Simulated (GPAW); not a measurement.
```json
{"subject": "Quasiparticle gap of CsBr (Fm-3m) in GPAW", "lattice_ang": [[-0.0, 3.661, 3.661], [3.661, -0.0, 3.661], [3.661, 3.661, -0.0]], "atoms": [["Cs", 0.0, 0.0, 0.0], ["Br", 0.5, 0.5, 0.5]], "method": "DFT, LDA, plane waves, PAW (and 1 further level or step)", "program": "GPAW 26.7.0", "settings_of_one_run": "cutoff 450 eV, GPAW PAW setups 1.2.1 data release, 4×4×4 k-mesh, nbands 126", "cost": "3 runs, 51 s in all on 4 MPI ranks of Intel Xeon Platinum 8559C (Emerald Rapids), shared host (the runs of this entry)", "notes": "The cell and positions are those that the Materials Project relaxed with its own functionals (PBE, PBE+U or r2SCAN), kept fixed. This is not the form that CsBr usually takes at ambient conditions. Limits: no spin-orbit coupling. Bands and cutoff are finite, so the gap is not at the basis limit. The miss can reach some tenths of an eV and take either sign; the mesh is an error of its own.", "results": {"lda_gap": "3.94 eV, direct", "g0w0_gap_on_the_mesh": "6.32 eV", "gw_settings": "4×4×4 mesh, 116 bands, screening to 65 eV, Godby-Needs plasmon pole", "known_limits": "not at the basis limit; no spin-orbit coupling"}}
```

[Paths, hosts, dates, memory and timing lines, banners, echoed tables and standing remarks are left out of the program output.]

[Logs are printed without paths, hosts, clocks, repeated set-up lines and the standing remarks that a program may print on its own settings, such as how far it seeks lower states.]

[Runs of the session that timed out or met a known fault of the program may be left out.]

[Hosts, paths, dates, database ids (printed as entryN), source tags and the programs' standing remarks are cut or masked in the printed files.]
